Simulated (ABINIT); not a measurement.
# BP (F-43m): G0W0 in ABINIT against the bands in the screening, part 2 of 2

Wanted: the cheapest bands in the screening that holds the gap of BP (F-43m).

ABINIT 10.8.3; PBE and many-body steps on it, plane waves. Known limits of the many-body steps: not at the basis limit.

So far. Step 2 (Screening, 6×6×6 mesh, 12 bands, screening to 106.1 eV): Local fields lower ε∞ by 9 %. Step 3 (12 bands): The gap on the mesh goes from 1.35 eV to 1.97 eV, a correction of +0.62 eV.

## Step 5: 17 bands

This step: G0W0 on PBE, plane waves, norm-conserving pseudopotentials.

Input file run.abi:

```
acell 3*1.0 Angstrom
rprim 
  0.000000000000 2.269000000000 2.269000000000
  2.269000000000 0.000000000000 2.269000000000
  2.269000000000 2.269000000000 0.000000000000
ntypat 2
znucl 5 15
natom 2
typat 1 2
xred 
  0.000000000000 0.000000000000 0.000000000000
  0.250000000000 0.250000000000 0.250000000000
pp_dirpath "pseudos"
pseudos "B.upf, P.upf"
ecut 34
ngkpt 6 6 6
nshiftk 1
shiftk 0 0 0
kptopt 1
chksymbreak 0
istwfk *1
occopt 1
irdwfk 1
optdriver 4
nband 17
gwcalctyp 0
ecutsigx 34
symsigma 1
nkptgw 2
kptgw 
  0.0000000000 0.0000000000 0.0000000000
  0.5000000000 0.5000000000 0.0000000000
bdgw 
  2 7
  3 6
ecuteps 3.9
irdscr 1
ppmodel 1
indata_prefix "in"
outdata_prefix "out"
tmpdata_prefix "tmp"
```

Command:

```
OMP_NUM_THREADS=1 mpirun -n 4 abinit run.abi > log
```

The log of the run:

```text
.Version 10.8.3 of ABINIT. v10.8.2 released Aug 2026.

 Symmetries : space group F-4 3 m (#216); Bravais cF (face-center cubic)
[... echo of the input left out ...]
== DATASET  1 ==================================================================
-   mpi_nproc: 4, omp_nthreads: 1 (-1 if OMP is not activated)

--- !DatasetInfo
iteration_state: {dtset: 1, }
dimensions: {natom: 2, nkpt: 16, mband: 17, nsppol: 1, nspinor: 1, nspden: 1, mpw: 1524, }
cutoff_energies: {ecut:  34.0, pawecutdg:  -1.0, }
electrons: {nelect:   8.00000000E+00, charge:   0.00000000E+00, occopt:   1.00000000E+00, tsmear:   1.00000000E-02, }

 SIGMA: Calculation of the GW corrections

 Based on a program developped by R.W. Godby, V. Olevano, G. Onida, and L. Reining.
 Incorporated in ABINIT by V. Olevano, G.-M. Rignanese, and M. Torrent.
.Using double precision arithmetic ; gwpc =  8

[... cell and pseudopotentials left out ...]
--------------------------------------------------------------------------------

 ==== K-mesh for the wavefunctions ====
 Number of points in the irreducible wedge :    16
[... list of points left out ...]
 Together with 24 symmetry operations and time-reversal symmetry
 yields   216 points in the full Brillouin Zone.

 ==== Q-mesh for screening function ====
 Number of points in the irreducible wedge :    16
[... list of points left out ...]
 Together with 24 symmetry operations and time-reversal symmetry
 yields   216 points in the full Brillouin Zone.

 vcoul_init : cutoff-mode = AUXILIARY_FUNCTION
 q-points for optical limit:   1
     1)      0.000010    0.000020    0.000030
 setmesh: FFT mesh size selected  =    32x   32x   32
          total number of points  =        32768

 Number of electrons calculated from density =    8.0000; Expected =    8.0000
[...]
number of omega for Sigma on real axis              0
 max omega for Sigma on real axis  [eV]           0.00
 zcut for avoiding poles [eV]                     0.10

 EPSILON^-1 parameters (SCR file):
 dimension of the eps^-1 matrix on file             59
 dimension of the eps^-1 matrix used                59
 number of plane-waves for wavefunctions          1459
 number of bands                                    17
 number of q-points in IBZ                          16
 number of frequencies                               2
 number of real frequencies                          1
 number of imag frequencies                          1

 matrix elements of self-energy operator (all in [eV])

 Perturbative Calculation

--- !SelfEnergy_ee
iteration_state: {dtset: 1, }
kpoint     : [   0.000,    0.000,    0.000, ]
spin       : 1
KS_gap     :    3.407
QP_gap     :    4.264
Delta_QP_KS:    0.858
data: !SigmaeeData |
     Band     E0 <VxcDFT>   SigX SigC(E0)      Z dSigC/dE  Sig(E)    E-E0       E
        2   7.266 -13.300 -15.048   1.983   0.799  -0.251 -13.112   0.188   7.453
        3   7.266 -13.300 -15.048   1.983   0.799  -0.251 -13.112   0.188   7.453
        4   7.266 -13.300 -15.048   1.983   0.799  -0.251 -13.112   0.188   7.453
[...]
--- !SelfEnergy_ee
iteration_state: {dtset: 1, }
kpoint     : [   0.500,    0.500,    0.000, ]
spin       : 1
KS_gap     :    5.461
QP_gap     :    6.392
Delta_QP_KS:    0.931
data: !SigmaeeData |
     Band     E0 <VxcDFT>   SigX SigC(E0)      Z dSigC/dE  Sig(E)    E-E0       E
[...]
5   8.613 -10.826  -6.523  -3.358   0.812  -0.232 -10.060   0.767   9.380
        6   8.933 -10.680  -6.271  -3.399   0.817  -0.224  -9.856   0.825   9.757

== END DATASET(S) ==============================================================
================================================================================

 -outvars: echo values of variables after computation  --------
           etotal      0.0000000000E+00
            nband          17
             nkpt          16
          spgroup         216
 [... the other variables as echoed above ...]

 Calculation completed.
```

It took 3.7 s on 4 MPI ranks of Arm Neoverse N1, shared host; peak memory 0.43 GiB.

This step gave:

- G0W0 gap on the points computed: 1.927 eV
- starting gap on the mesh: 1.347 eV
- k of the valence top: 0, 0, 0
- k of the conduction bottom: 0.5, 0.5, 0
- Z at the valence top: 0.799
- Z at the conduction bottom: 0.812
- least direct G0W0 gap on the computed points: 4.265 eV

Against the run before, the gap moves by −0.041 eV.

## Step 6: Screening, 6×6×6 mesh, 35 bands, screening to 106.1 eV

This step: RPA screening on PBE, plane waves, norm-conserving pseudopotentials.

run.abi: that of step 5 with these lines changed.

```diff
@@ -23,17 +23,8 @@
 irdwfk 1
-optdriver 4
-nband 17
-gwcalctyp 0
-ecutsigx 34
-symsigma 1
-nkptgw 2
-kptgw 
-  0.0000000000 0.0000000000 0.0000000000
-  0.5000000000 0.5000000000 0.0000000000
-bdgw 
-  2 7
-  3 6
+optdriver 3
+nband 35
 ecuteps 3.9
-irdscr 1
-ppmodel 1
+inclvkb 2
+awtr 1
+symchi 1
 indata_prefix "in"
```

The log of the run:

```text
.Version 10.8.3 of ABINIT. v10.8.2 released Aug 2026.

 Symmetries : space group F-4 3 m (#216); Bravais cF (face-center cubic)
[... echo of the input left out ...]
== DATASET  1 ==================================================================
-   mpi_nproc: 4, omp_nthreads: 1 (-1 if OMP is not activated)

--- !DatasetInfo
iteration_state: {dtset: 1, }
dimensions: {natom: 2, nkpt: 16, mband: 35, nsppol: 1, nspinor: 1, nspden: 1, mpw: 1524, }
cutoff_energies: {ecut:  34.0, pawecutdg:  -1.0, }
[...]
--------------------------------------------------------------------------------
[... chi0 elements left out ...]
 For q-point:  0.000010 0.000020 0.000030
  dielectric constant =   9.7406
  dielectric constant without local fields =  10.6479

  Average fulfillment of the sum rule on Im[epsilon] for q-point    1 :     70.28  [%]
[... wings left out ...]
  q-point number  2        q = ( 0.166667, 0.000000, 0.000000) [r.l.u.]
--------------------------------------------------------------------------------
[... chi0 elements left out ...]
  Average fulfillment of the sum rule on Im[epsilon] for q-point    2 :     88.26  [%]

 [... 14 further q-points ...]
```

It took 22 s on 4 MPI ranks; peak memory 0.48 GiB.

Numbers from this step:

| Item | Value |
| --- | --- |
| ε∞ with local fields, on this mesh, along the program's q direction | 9.741 |
| the same without local fields | 10.65 |
| plasma frequency | 21.73 eV |
| plane waves in the screening matrix | 59 |

## Step 7: 35 bands

This step: G0W0 on PBE, plane waves, norm-conserving pseudopotentials.

run.abi: that of step 6 with these lines changed.

```diff
@@ -23,8 +23,17 @@
 irdwfk 1
-optdriver 3
-nband 35
+optdriver 4
+nband 17
+gwcalctyp 0
+ecutsigx 34
+symsigma 1
+nkptgw 2
+kptgw 
+  0.0000000000 0.0000000000 0.0000000000
+  0.5000000000 0.5000000000 0.0000000000
+bdgw 
+  2 7
+  3 6
 ecuteps 3.9
-inclvkb 2
-awtr 1
-symchi 1
+irdscr 1
+ppmodel 1
 indata_prefix "in"
```

The log of the run:

```text
.Version 10.8.3 of ABINIT. v10.8.2 released Aug 2026.

 Symmetries : space group F-4 3 m (#216); Bravais cF (face-center cubic)
[... echo of the input left out ...]
== DATASET  1 ==================================================================
-   mpi_nproc: 4, omp_nthreads: 1 (-1 if OMP is not activated)

--- !DatasetInfo
iteration_state: {dtset: 1, }
dimensions: {natom: 2, nkpt: 16, mband: 17, nsppol: 1, nspinor: 1, nspden: 1, mpw: 1524, }
cutoff_energies: {ecut:  34.0, pawecutdg:  -1.0, }
[...]
Band     E0 <VxcDFT>   SigX SigC(E0)      Z dSigC/dE  Sig(E)    E-E0       E
[...]
5   8.613 -10.826  -6.523  -3.443   0.811  -0.233 -10.128   0.698   9.311
        6   8.933 -10.680  -6.271  -3.484   0.816  -0.225  -9.925   0.755   9.687

== END DATASET(S) ==============================================================
================================================================================

 -outvars: echo values of variables after computation  --------
           etotal      0.0000000000E+00
            nband          17
             nkpt          16
          spgroup         216
 [... the other variables as echoed above ...]

 Calculation completed.
```

The job ended after 3.8 s (4 MPI ranks; peak memory 0.43 GiB; 15 s of CPU time).

This step gave:

- G0W0 gap on the points computed: 1.896 eV
- starting gap on the mesh: 1.347 eV
- k of the valence top: 0, 0, 0
- k of the conduction bottom: 0.5, 0.5, 0
- least direct G0W0 gap on the computed points: 4.247 eV

Against the run before, the gap moves by −0.031 eV.

## Step 8: The runs together

Times are wall times on 4 MPI ranks of Arm Neoverse N1, shared host, good to a factor of about two. A run's time includes the screening step that it read.

| run | mesh | bands | screening cutoff (eV) | DFT gap (eV) | gap on the mesh (eV) | direct (eV) | ε∞ used | time |
| --- | --- | --- | --- | --- | --- | --- | --- | --- |
| 12 bands | 6×6×6 | 17 | 106.1 | 1.347 | 1.968 | 4.303 | 9.68 | 12 s |
| 17 bands | 6×6×6 | 17 | 106.1 | 1.347 | 1.927 | 4.265 | 9.70 | 16 s |
| 35 bands | 6×6×6 | 17 | 106.1 | 1.347 | 1.896 | 4.247 | 9.74 | 26 s |

## Step 9: Summary of results

```yaml
12_bands: 1.968 eV
17_bands: 1.927 eV
35_bands: 1.896 eV
known_limits: not at the basis limit
```

In words: The setting moved: bands in the screening. From 12 bands to 35 bands the gap moves by −0.07 eV, for 2.2 times the time. The last step still moves it by −0.031 eV. Bands and screening cutoff are coupled, so a series along one setting does not show full convergence. Bands and cutoff are finite, so the gap is not at the basis limit. The miss can reach some tenths of an eV and take either sign; the mesh is an error of its own. In the G0W0 runs levels were corrected at 2 k points alone, so a gap called «on the mesh» is the least over those, and an edge elsewhere would be missed. A denser mesh or path gives a starting gap of 1.26 eV: the GW mesh misses a band edge, so its gaps are not the fundamental one.

[Paths, hosts, dates, memory and timing lines, banners, echoed tables and standing remarks are left out of the program output.]

[Logs are printed without paths, hosts, clocks, repeated set-up lines and the standing remarks that a program may print on its own settings, such as how far it seeks lower states.]

[Runs of the session that timed out or met a known fault of the program may be left out.]

[Hosts, paths, dates, database ids (printed as entryN), source tags and the programs' standing remarks are cut or masked in the printed files.]

[G0W0 gaps are taken among the corrected bands and points alone; a level outside them can change the order at an edge.]

[Where the unnamed code stands beside ABINIT at settings called matched, ABINIT's density can come from a denser mesh and the files from another edition; pairs whose starting gaps differed by over 0.03 eV were left out, so agreement reads better than it is.]
